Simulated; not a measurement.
**Optical response of a layer of WSeS (model structure)**

Wanted: the polarisability per area and the absorbance of a WSeS (model structure) sheet. The cell was made here by substitution or stacking, whether or not such a phase is known.

Program: an electronic-structure code. Level of theory: DFT, PBE, plane-wave PAW, default files, scalar-relativistic, independent-particle optical response without local fields. Results are calculated unless marked as measured.

**1. The structure**

The cell holds 3 atoms: 1 W, 1 Se and 1 S. Cell: a = 3.273 Å, b = 3.273 Å, c = 30.288 Å, α = 90.0°, β = 90.0°, γ = 60.0°. The S of the upper face replaced by Se in a single layer of WS2. Vacuum lies along c. The height across the vacuum is the one that the program set for its solve, not the one typed.

**2. Relaxation**

Spectra hang on bond lengths, so the cell is first brought to its minimum.

This step: DFT, PBE, plane-wave PAW, default files, scalar-relativistic, relaxation.

Contents of input.yaml:

```yaml
crystal:
  lattice:
    - [3.27260484, 0.0, 0.0]
    - [1.63630242, 2.83415893, 0.0]
    - [0.0, 0.0, 19.130357]
  atoms:
    - { symbol: W, position: [0.33333333, 0.33333333, 0.4989817] }
    - { symbol: Se, position: [0.0, 0.0, 0.58478563] }
    - { symbol: S, position: [0.0, 0.0, 0.41521437] }
  periodic: [true, true, false]
kpoints:
  mp_grid: { grid: [9, 9, 1] }
scf:
  occupations: { method: fermi_dirac, width: 0.05 }
hamiltonian:
  xc: pbe
  pseudopotentials: { kind: paw }
output:
  forces: true
  stress: true
relax:
  f_tol: 0.02
  max_steps: 50
  cell: {}
```

On the command line:

```sh
dft run input.yaml --threads 4 --pin off --max-ram 8192MiB --backend cpu --events-out ev --progress --plain --runs-dir out
```

Numbers of over 12 decimals in the logs are rounded to 6 here.

Log:

```text
Warning: crystal.periodic: the lattice vector that does not repeat stood 0.000° off the slab's normal, 19.130 Å along it as the deck builds it. The run solves the slab on a vector along the normal, 30.288 Å long, with every atom where it was (on the deck's vector they left 15.89 Å outside them, and the widest stretch free of ions among them is 1.64 Å). A fractional position that the run reports is one of the run's ce [...]
crystal.periodic: the lattice vector that does not repeat stood 0.000° off the slab's normal, 19.130 Å along it as the deck builds it. The run solves the slab on a vector along the normal, 30.288 Å long, with every atom where it was (on the deck's vector they left 15.89 Å outside them, and the widest stretch free of ions among them is 1.64 Å). A fractional position that the run reports is one of the run's cell, which [...]
Engine: dft, x86_64-unknown-linux-gnu
Pseudopotentials: kind: paw
Pseudopotential: W, paw, valence charge 14, recommended cutoff 420 eV (normal), W.paw
Pseudopotential: Se, paw, valence charge 16, recommended cutoff 420 eV (normal), Se.paw
Pseudopotential: S, paw, valence charge 6, recommended cutoff 420 eV (normal), S.paw
Functional definition: PBE
  parameter kappa = 0.804
  parameter beta = 0.066725
  exchange = pbe_x(kappa = kappa, mu = beta*pi^2/3)
  correlation = pbe_c(beta = beta)
Crystal: 3 atoms, lattice volume = 280.923 Å³
Basis set: ecut = 420 eV, 5573 PW (Γ), exchange–correlation on 48×48×432 points (8 copies of the dense FFT grid, shifted against one another)
Bands: 22, of which v1, the nominal top of the filled ones, is band 18 counted from 1 (17 counted from 0)
Symmetry: 6 space group operations
Space group: P3m1 (ITA 156), of the structure as read, at distance tolerance 6.5e-5 Å
k-points: 12 of 81 (time reversal used)
Non-local potential: W, projectors of the file, l = 0: 3, l = 1: 2, l = 2: 2, l = 3: 1
Non-local potential: Se, projectors of the file, l = 0: 2, l = 1: 2, l = 2: 3, l = 3: 1
Non-local potential: S, projectors of the file, l = 0: 2, l = 1: 2, l = 2: 2
PAW form: soft (Blöchl's): semilocal exchange-correlation on the pseudo side does not see the compensation charge
PAW one-centre angular grid: W, 590 points (default); XC on 64 Gauss nodes
PAW one-centre angular grid: Se, 590 points (default); XC on 64 Gauss nodes
PAW one-centre angular grid: S, 110 points (default); XC on 64 Gauss nodes
Initial density: superposition of atomic densities (neutral atoms: chi_scale 0, normalization atom), corrected by the library's trained network
Initial wavefunctions: pseudopotential atomic-orbital guess
Functional: x = pbe(κ = 0.804, μ = 0.219515), c = pbe(β = 0.066725)
SCF iter   1: F=—  HF=-16757.948781 eV  |F-HF|=—  |Δ(HF+E_count)|=         —  Δρ=2.74e-3  dr2=1.32e-1  ethr=1.77e-3  ⟨swp⟩=13.8  Hψ=2034  notcnv=0
preconditioner: auto → Resta (q_TF=auto, 1.937 Å⁻¹)  ε∞=2.3  [insulator: Δε(μ)=1.629 eV  Ē_g=8.344 eV  σ=0.050 eV  W_gap=1.00  n_scr=18 (ndim 8)  ℏωp=9.4 eV  f_vac=0.768  D(μ)=0.00/eV (n_scr^D=0)  ε∞_Penn≈2.3  vacuum switching on, ρ_ref=5.0e-3 e/Å³]
SCF iter   2: F=—  HF=-16757.973069 eV  |F-HF|=—  |Δ(HF+E_count)|=   2.43e-2  Δρ=3.34e-3  dr2=3.12e-1  ethr=3.68e-4  ⟨swp⟩=4.2  Hψ=634  notcnv=0  recentre
SCF iter   3: F=—  HF=-16757.943102 eV  |F-HF|=—  |Δ(HF+E_count)|=   3.00e-2  Δρ=1.34e-3  dr2=4.31e-3  ethr=3.68e-4  ⟨swp⟩=3.5  Hψ=415  notcnv=0
SCF iter   4: F=—  HF=-16757.947020 eV  |F-HF|=—  |Δ(HF+E_count)|=   3.92e-3  Δρ=6.04e-4  dr2=2.53e-3  ethr=1.20e-5  ⟨swp⟩=3.2  Hψ=570  notcnv=0
SCF iter   5: F=—  HF=-16757.946781 eV  |F-HF|=—  |Δ(HF+E_count)|=   2.38e-4  Δρ=1.80e-4  dr2=2.98e-4  ethr=7.01e-6  ⟨swp⟩=2.8  Hψ=413  notcnv=0
SCF iter   6: F=—  HF=-16757.946735 eV  |F-HF|=—  |Δ(HF+E_count)|=   4.62e-5  Δρ=9.57e-5  dr2=2.59e-5  ethr=8.28e-7  ⟨swp⟩=3.2  Hψ=435  notcnv=0
SCF iter   7: F=—  HF=-16757.946681 eV  |F-HF|=—  |Δ(HF+E_count)|=   5.44e-5  Δρ=2.06e-5  dr2=3.22e-6  ethr=7.18e-8  ⟨swp⟩=3.9  Hψ=655  notcnv=0
SCF iter   8: F=-16757.946680 eV  HF=-16757.946680 eV  |F-HF|=7.93e-9  |Δ(HF+E_count)|=   1.67e-7  Δρ=3.72e-6  dr2=8.95e-8  ethr=2.78e-10  ⟨swp⟩=6.7  Hψ=1681  notcnv=0
SCF 1 converged in 8 iterations: F = -16757.946680 eV  dr2 = 8.95e-8
  greatest PAW one-centre occupation: 1.000 electrons in one spin orbital (limit 2), on the Se atom at site 1 (counted from 0), in its partial waves of l = 2
relax step   1: F+E_penalty+E_count = -16757.94668047 eV  Δ(F+E_penalty+E_count) = +0.000e0 eV  max|allowed force component| = 1.987e0 eV/Å  Δτ_max = 0.0000 Å  P = -0.850 N/m  Ω = 280.923 Å³  fix = [c, alpha, beta]  reactions: c -0.000 N/m  (8 SCF iters, dr2 threshold 1.00e-7 eV, accepted)
Crystal: 3 atoms, lattice volume = 276.925 Å³
Basis set: ecut = 420 eV, 5501 PW (Γ), exchange–correlation on 48×48×432 points (8 copies of the dense FFT grid, shifted against one another)
Initial density: handed on by an earlier stage of this run
Initial wavefunctions: those handed on with the density
iter 1 solved again at ethr=8.70e-5 eV; its pass at ethr=3.10e-3 eV (dr2=3.13e-2 eV) is discarded
SCF iter   1: F=—  HF=-16757.994380 eV  |F-HF|=—  |Δ(HF+E_count)|=         —  Δρ=2.47e-3  dr2=3.18e-2  ethr=8.70e-5  ⟨swp⟩=3.4  Hψ=2161  notcnv=0
preconditioner: auto → Resta (q_TF=auto, 1.942 Å⁻¹)  ε∞=2.3  [insulator: Δε(μ)=1.694 eV  Ē_g=8.402 eV  σ=0.050 eV  W_gap=1.00  n_scr=18 (ndim 8)  ℏωp=9.5 eV  f_vac=0.766  D(μ)=0.00/eV (n_scr^D=0)  ε∞_Penn≈2.3  vacuum switching on, ρ_ref=5.1e-3 e/Å³]
SCF iter   2: F=—  HF=-16757.996847 eV  |F-HF|=—  |Δ(HF+E_count)|=   2.47e-3  Δρ=1.77e-3  dr2=7.46e-2  ethr=8.70e-5  ⟨swp⟩=3.5  Hψ=486  notcnv=0  recentre
SCF iter   3: F=—  HF=-16757.991345 eV  |F-HF|=—  |Δ(HF+E_count)|=   5.50e-3  Δρ=1.45e-3  dr2=8.46e-3  ethr=8.70e-5  ⟨swp⟩=2.8  Hψ=426  notcnv=0
SCF iter   4: F=—  HF=-16757.990578 eV  |F-HF|=—  |Δ(HF+E_count)|=   7.66e-4  Δρ=2.69e-4  dr2=2.17e-4  ethr=2.35e-5  ⟨swp⟩=2.7  Hψ=452  notcnv=0
SCF iter   5: F=—  HF=-16757.990597 eV  |F-HF|=—  |Δ(HF+E_count)|=   1.88e-5  Δρ=1.04e-4  dr2=3.85e-5  ethr=6.03e-7  ⟨swp⟩=3.5  Hψ=538  notcnv=0
SCF iter   6: F=—  HF=-16757.990597 eV  |F-HF|=—  |Δ(HF+E_count)|=  8.59e-10  Δρ=5.39e-5  dr2=1.88e-5  ethr=1.07e-7  ⟨swp⟩=3.4  Hψ=518  notcnv=0
SCF iter   7: F=—  HF=-16757.990595 eV  |F-HF|=—  |Δ(HF+E_count)|=   1.83e-6  Δρ=1.58e-5  dr2=6.65e-7  ethr=5.22e-8  ⟨swp⟩=2.8  Hψ=402  notcnv=0
SCF iter   8: F=-16757.990596 eV  HF=-16757.990596 eV  |F-HF|=5.93e-8  |Δ(HF+E_count)|=   2.77e-7  Δρ=5.10e-6  dr2=5.01e-8  ethr=8.33e-10  ⟨swp⟩=7.8  Hψ=1312  notcnv=0
SCF 2 converged in 8 iterations: F = -16757.990596 eV  dr2 = 5.01e-8
relax step   2: F+E_penalty+E_count = -16757.99059557 eV  Δ(F+E_penalty+E_count) = -4.392e-2 eV  max|allowed force component| = 1.210e0 eV/Å  Δτ_max = 0.0743 Å  P = -0.080 N/m  Ω = 276.925 Å³  energy of the carried Pulay correction = +1.389e-4 eV  fix = [c, alpha, beta]  reactions: c -0.000 N/m  (8 SCF iters, dr2 threshold 3.00e-7 eV, accepted)
Crystal: 3 atoms, lattice volume = 278.032 Å³
Basis set: ecut = 420 eV, 5537 PW (Γ), exchange–correlation on 48×48×432 points (8 copies of the dense FFT grid, shifted against one another)
iter 1 solved again at ethr=1.06e-5 eV; its pass at ethr=3.10e-3 eV (dr2=3.80e-3 eV) is discarded
SCF iter   1: F=—  HF=-16758.018684 eV  |F-HF|=—  |Δ(HF+E_count)|=         —  Δρ=9.78e-4  dr2=3.94e-3  ethr=1.06e-5  ⟨swp⟩=4.2  Hψ=2130  notcnv=0
preconditioner: auto → Resta (q_TF=auto, 1.941 Å⁻¹)  ε∞=2.3  [insulator: Δε(μ)=1.683 eV  Ē_g=8.410 eV  σ=0.050 eV  W_gap=1.00  n_scr=18 (ndim 8)  ℏωp=9.4 eV  f_vac=0.768  D(μ)=0.00/eV (n_scr^D=0)  ε∞_Penn≈2.3  vacuum switching on, ρ_ref=5.1e-3 e/Å³]
SCF iter   2: F=—  HF=-16758.018784 eV  |F-HF|=—  |Δ(HF+E_count)|=   9.93e-5  Δρ=5.97e-4  dr2=7.22e-3  ethr=1.06e-5  ⟨swp⟩=2.6  Hψ=400  notcnv=0
SCF iter   3: F=—  HF=-16758.018218 eV  |F-HF|=—  |Δ(HF+E_count)|=   5.66e-4  Δρ=4.05e-4  dr2=7.43e-4  ethr=1.06e-5  ⟨swp⟩=2.6  Hψ=372  notcnv=0
SCF iter   4: F=—  HF=-16758.018170 eV  |F-HF|=—  |Δ(HF+E_count)|=   4.71e-5  Δρ=1.55e-4  dr2=9.40e-5  ethr=2.06e-6  ⟨swp⟩=2.8  Hψ=387  notcnv=0
SCF iter   5: F=—  HF=-16758.018139 eV  |F-HF|=—  |Δ(HF+E_count)|=   3.10e-5  Δρ=5.38e-5  dr2=6.80e-6  ethr=2.61e-7  ⟨swp⟩=3.5  Hψ=495  notcnv=0
SCF iter   6: F=—  HF=-16758.018140 eV  |F-HF|=—  |Δ(HF+E_count)|=   1.00e-6  Δρ=1.71e-5  dr2=5.89e-7  ethr=1.89e-8  ⟨swp⟩=3.6  Hψ=537  notcnv=0
SCF iter   7: F=-16758.018141 eV  HF=-16758.018141 eV  |F-HF|=4.62e-8  |Δ(HF+E_count)|=   2.95e-7  Δρ=3.60e-6  dr2=4.13e-8  ethr=8.33e-10  ⟨swp⟩=7.1  Hψ=1187  notcnv=0
SCF 3 converged in 7 iterations: F = -16758.018141 eV  dr2 = 4.13e-8
relax step   3: F+E_penalty+E_count = -16758.01814081 eV  Δ(F+E_penalty+E_count) = -2.755e-2 eV  max|allowed force component| = 4.988e-2 eV/Å  Δτ_max = 0.0279 Å  P = -0.226 N/m  Ω = 278.032 Å³  energy of the carried Pulay correction = +1.002e-4 eV  fix = [c, alpha, beta]  reactions: c -0.000 N/m  (7 SCF iters, dr2 threshold 3.00e-7 eV, accepted)
[...]
relax step   4: F+E_penalty+E_count = -16758.01833019 eV  Δ(F+E_penalty+E_count) = -1.894e-4 eV  max|allowed force component| = 7.158e-3 eV/Å  Δτ_max = 0.0010 Å  P = +0.009 N/m  Ω = 277.443 Å³  energy of the carried Pulay correction = +1.208e-4 eV  fix = [c, alpha, beta]  reactions: c +0.000 N/m  (5 SCF iters, dr2 threshold 1.56e-7 eV, accepted)
Initial wavefunctions: pseudopotential atomic-orbital guess (no wavefunctions were taken with the density)
iter 1 solved again at ethr=1.30e-7 eV; its pass at ethr=3.10e-3 eV (dr2=4.70e-5 eV) is discarded
SCF iter   1: F=—  HF=-16758.018223 eV  |F-HF|=—  |Δ(HF+E_count)|=         —  Δρ=9.66e-6  dr2=8.16e-8  ethr=1.30e-7  ⟨swp⟩=6.5  Hψ=3376  notcnv=0
preconditioner: auto → Resta (q_TF=auto, 1.941 Å⁻¹)  ε∞=2.3  [insulator: Δε(μ)=1.697 eV  Ē_g=8.430 eV  σ=0.050 eV  W_gap=1.00  n_scr=18 (ndim 8)  ℏωp=9.5 eV  f_vac=0.768  D(μ)=0.00/eV (n_scr^D=0)  ε∞_Penn≈2.3  vacuum switching on, ρ_ref=5.2e-3 e/Å³]
SCF iter   2: F=—  HF=-16758.018209 eV  |F-HF|=—  |Δ(HF+E_count)|=   1.39e-5  Δρ=5.15e-6  dr2=2.51e-8  ethr=2.27e-10  ⟨swp⟩=4.8  Hψ=804  notcnv=0
SCF iter   3: F=—  HF=-16758.018209 eV  |F-HF|=—  |Δ(HF+E_count)|=   2.20e-8  Δρ=2.37e-6  dr2=7.00e-8  ethr=6.98e-11  ⟨swp⟩=3.4  Hψ=519  notcnv=0  recentre
SCF iter   4: F=—  HF=-16758.018209 eV  |F-HF|=—  |Δ(HF+E_count)|=   5.85e-9  Δρ=5.90e-7  dr2=4.77e-9  ethr=6.98e-11  ⟨swp⟩=2.9  Hψ=438  notcnv=0
SCF iter   5: F=—  HF=-16758.018209 eV  |F-HF|=—  |Δ(HF+E_count)|=  4.26e-10  Δρ=3.73e-7  dr2=1.34e-9  ethr=1.32e-11  ⟨swp⟩=3.3  Hψ=466  notcnv=0
SCF iter   6: F=—  HF=-16758.018209 eV  |F-HF|=—  |Δ(HF+E_count)|=  1.75e-10  Δρ=1.89e-7  dr2=7.17e-11  ethr=3.73e-12  ⟨swp⟩=2.8  Hψ=379  notcnv=0
SCF iter   7: F=-16758.018209 eV  HF=-16758.018209 eV  |F-HF|=1.16e-10  |Δ(HF+E_count)|=  3.06e-10  Δρ=3.38e-8  dr2=9.99e-12  ethr=1.00e-12  ⟨swp⟩=9.8  Hψ=1918  notcnv=0
SCF 5 converged in 7 iterations: F = -16758.018209 eV  dr2 = 9.99e-12
relax step   5: F+E_penalty+E_count = -16758.01820909 eV  Δ(F+E_penalty+E_count) = +1.211e-4 eV  max|allowed force component| = 7.135e-3 eV/Å  Δτ_max = 0.0000 Å  P = +0.009 N/m  Ω = 277.443 Å³  fix = [c, alpha, beta]  reactions: c +0.000 N/m  stress off target by 8.97e-3 N/m on what of the cell is left free  SCF on the basis re-selected at this cell (its energy is not comparable with the rows above)  (7 SCF iters)
basis re-selected at this cell: Δ(F+E_penalty+E_count) = +1.211e-4 eV, ΔP = +0.000 N/m vs the last step (what re-selecting the basis moved, of the pressure what is left beyond the Pulay correction that the steps carried, after the strain that the cell walked since its last selection, with what the two solves' SCF thresholds leave and, on support functions, any second-order correction that the steps lacked; it is no m [...]
SCF converged after 7 iterations
Free energy (F): -16758.018209 eV
Harris-Foulkes:  -16758.018209 eV  (|F-HF|=1.16e-10)
Internal energy: -16758.018209 eV  (E = F + TS)
E sigma→0 (E₀):  -16758.018209 eV
Fermi energy:    -4.571861 eV
--- Per-component energies (eV) ---
  E_band       = -1142.291651
  E_kinetic    = 676.311640
  E_local      = -81076.983766  (includes V_loc(G=0)·N_el)
  E_nonlocal   = -566.417857
  E_hartree    = 40080.577150
  E_xc         = -468.645777
  E_vxc        = -424.947380  (∫ρ·V_xc dr)
  E_paw        = -11074.239611  (= ΣΔE_a)
  E_vpaw       = 88.591834  (= ΣTr[D̂ρ^β])
  E_aug_tail   = -0.000670  (compensation charges beyond the density's cutoff)
  E_ewald      = 35671.380682
  E_smearing   = -0.000000  (= −TS)
  E_closure    = 0.000000  (closes the sum)
  Σ components = -16758.018209   (vs F -16758.018209, Δ=0.00e0)
--- Forces (eV/Å), atoms counted from 1 ---
  atom   1  W     -0.00000000    -0.00000000    -0.00713518
  atom   2  Se    -0.00000000     0.00000000     0.00029935
  atom   3  S      0.00000000     0.00000000     0.00683435
  max |Σ_I F_I| component: 1.48e-6 eV/Å
--- 2D stress c σ (N/m, compression-positive) ---
        0.008975       0.000000       0.000000
        0.000000       0.008975      -0.000000
        0.000000      -0.000000       0.000000
  P = ½ c Tr σ = 0.0090 N/m
--- Relaxed structure (4 steps of the walk, 4 accepted, 1 SCFs on fresh bases) ---
  F+E_penalty+E_count = -16758.01820909 eV   max|allowed force component| = 7.135e-3 eV/Å   (the final SCF, on the basis selected at the relaxed cell)
  cell:  # Å, volume = 277.4427 Å³
    - [3.252270, 0, 0]
    - [1.626135, 2.816549, 0]
    - [0, 0, 30.287917]
  atoms:
    - { symbol: W, position: [0.333333, 0.333333, 0.313662] }
    - { symbol: Se, position: [-4.7729779775265075e-17, -7.093091557704896e-17, 0.370215] }
    - { symbol: S, position: [-4.7871352674490706e-17, -7.093091557704896e-17, 0.262904] }
```

Elapsed: 7.1 s, on 4 threads of AMD EPYC 7R13 (Zen 3), shared host; peak memory 0.64 GiB.

With the open boundary the program solves in a cell lengthened to 30.3 Å along the normal; volumes below are of that cell.

The steps of the relaxation:

```csv
step,energy less that of the first step (eV),largest force component (eV/Å),volume (Å³)
1,0.0000,1.9869,280.92
2,-0.0439,1.2102,276.93
3,-0.0715,0.0499,278.03
4,-0.0716,0.0072,277.44
5*,-0.0715,0.0071,277.44
```

Relaxation steps marked * repeat the geometry before them on a plane-wave basis chosen anew for their cell, so energy and pressure can jump there.

Forces are held to the 6 operations that the run works with; a distortion that breaks them can't arise in this run.

```csv
cell as run,before,after,change
a (Å),3.273,3.252,-0.6 %
b (Å),3.273,3.252,-0.6 %
```

The atoms that moved most (Å, along periodic axes as changes of fractional coordinates times the final cell, across vacuum about the mean position):

```csv
atom,dx,dy,dz,length
W1,0.000,0.000,-0.046,0.046
Se2,0.000,0.000,0.026,0.026
S3,0.000,0.000,0.020,0.020
```

The relaxed structure:

```
W Se S
1.0
     3.25227    0.00000    0.00000
     1.62614    2.81655    0.00000
     0.00000    0.00000   30.28792
W Se S
1 1 1
Direct
  0.33333 0.33333 0.31366
  0.00000 0.00000 0.37022
  0.00000 0.00000 0.26290
```

The relaxation ends with a largest force component of 0.0071 eV/Å.

**3. Ground state and bands**

The self-consistent density comes first; it also tells whether there is a gap, which decides the occupations and the need for a Drude term.

This step: DFT, PBE, plane-wave PAW, default files, scalar-relativistic, ground state.

Contents of input.yaml:

```yaml
crystal:
  lattice:
    - [3.2522701324, 0.0, 0.0]
    - [1.6261350662, 2.8165485546, 0.0]
    - [0.0, 0.0, 30.2879174815]
  atoms:
    - { symbol: W, position: [0.3333333333, 0.3333333333, 0.3136624717] }
    - { symbol: Se, position: [0.0, 0.0, 0.3702151274] }
    - { symbol: S, position: [0.0, 0.0, 0.2629043999] }
  periodic: [true, true, false]
kpoints:
  mp_grid: { grid: [9, 9, 1] }
  band_path:
    path:
      - [0.0, 0.0, 0.0]
      - [0.0, -0.5, 0.0]
      - [0.33333333, -0.33333333, 0.0]
      - [0.0, 0.0, 0.0]
    npoints: 20
scf:
  occupations: { method: fermi_dirac, width: 0.05 }
  n_extra_bands: 7
hamiltonian:
  xc: pbe
  pseudopotentials: { kind: paw }
output:
  forces: true
  stress: true
  populations: true
  write_bands: true
```

Log:

```text
[...]
Crystal: 3 atoms, lattice volume = 277.443 Å³
Basis set: ecut = 420 eV, 5525 PW (Γ), exchange–correlation on 48×48×432 points (8 copies of the dense FFT grid, shifted against one another)
Bands: 25, of which v1, the nominal top of the filled ones, is band 18 counted from 1 (17 counted from 0)
Symmetry: 6 space group operations
[...]
k-points: 12 of 81 (time reversal used)
[...]
SCF iter   1: F=—  HF=-16758.018160 eV  |F-HF|=—  |Δ(HF+E_count)|=         —  Δρ=2.65e-3  dr2=1.07e-1  ethr=1.77e-3  ⟨swp⟩=15.5  Hψ=2564  notcnv=0  defer=1
[...]
SCF iter   9: F=-16758.018209 eV  HF=-16758.018209 eV  |F-HF|=3.91e-9  |Δ(HF+E_count)|=   8.26e-8  Δρ=2.43e-6  dr2=3.98e-8  ethr=2.78e-10  ⟨swp⟩=19.6  Hψ=2014  notcnv=0
SCF 1 converged in 9 iterations: F = -16758.018209 eV  dr2 = 3.98e-8
[...]
NSCF: frozen V_eff on 61 k-points
SCF converged after 9 iterations
Free energy (F): -16758.018209 eV
[...]
Internal energy: -16758.018209 eV  (E = F + TS)
E sigma→0 (E₀):  -16758.018209 eV
Fermi energy:    -4.572030 eV
[...]
--- Forces (eV/Å), atoms counted from 1 ---
  atom   1  W      0.00000000     0.00000000    -0.00718591
  atom   2  Se    -0.00000000    -0.00000000     0.00031519
  atom   3  S      0.00000000     0.00000000     0.00685785
  max |Σ_I F_I| component: 1.29e-5 eV/Å
--- 2D stress c σ (N/m, compression-positive) ---
        0.008885       0.000000       0.000000
        0.000000       0.008885       0.000000
        0.000000       0.000000       0.000000
  P = ½ c Tr σ = 0.0089 N/m
--- Band table (eV; the first three rows and the last of 12) ---
  k-point 0: bands = [... 14 lower, -7.6269, -6.6949, -6.6949, -5.4844, -2.5211, -2.5211, -2.2862, -2.2862, ... 3 higher]
  k-point 1: bands = [... 14 lower, -7.9372, -6.9373, -6.7238, -5.5793, -2.9069, -2.6803, -2.5278, -2.1573, ... 3 higher]
  k-point 2: bands = [... 14 lower, -7.9298, -7.1058, -7.0231, -6.0571, -3.3721, -2.8735, -2.4988, -1.5517, ... 3 higher]
  k-point 11: bands = [... 14 lower, -9.2030, -8.6568, -7.7329, -5.4242, -3.7267, -2.3217, -1.6786, -0.2470, ... 3 higher]
  the weakly bound empty levels are not read free of the cell's end (no_gap_told)
--- Löwdin populations: 3 sites ---
  site symbol       q [e]
     0      W     13.5571
     1     Se     16.0903
     2      S      6.1283
  spilling = 0.006233 (of n_electrons = 36.000000)
```

The job ended after 5.1 s (4 threads; peak memory 0.73 GiB).

Reading the cycles: dr2 is the Hartree energy of the density residual (eV), the measure of convergence; HF is the Harris–Foulkes estimate of the energy, which meets the free energy F at convergence.

Numbers from this step:

```
free energy                  : -16758.0182 eV
Fermi energy                 : -4.572 eV
gap by band count            : 1.698 eV
electrons                    : 36
symmetry operations          : 6
gap on the path              : 1.698 eV
least direct gap on the path : 1.698 eV
```

There is a gap, 1.70 eV on the path, so no carriers' term is needed. The cell is left with forces up to 0.01 eV/Å after its relaxation.

The electronic bands at the labelled points (eV, zero at the Fermi level; v1 is the highest filled band, c1 the lowest empty one):

```csv
point,v4,v3,v2,v1,c1,c2,c3,c4
Γ,-3.06,-2.12,-2.12,-0.91,2.05,2.05,2.29,2.29
halfway,-3.44,-2.55,-2.46,-1.64,1.21,1.64,2.21,3.16
M,-4.04,-2.97,-1.88,-1.75,1.76,2.10,2.97,3.69
halfway,-4.18,-3.54,-2.97,-1.21,1.46,2.38,2.78,3.59
K,-4.63,-4.08,-3.16,-0.85,0.84,2.25,2.89,4.33
halfway,-4.12,-2.92,-2.27,-1.55,0.97,1.72,2.04,3.51
Γ,-3.06,-2.12,-2.12,-0.91,2.05,2.05,2.29,2.29
```

(Continued in part 2 of 2.)

[Logs are printed without paths, hosts, clocks, repeated set-up lines and the standing remarks that a program may print on its own settings, such as how far it seeks lower states.]

[Hosts, paths, dates, database ids (printed as entryN), source tags and the programs' standing remarks are cut or masked in the printed files.]
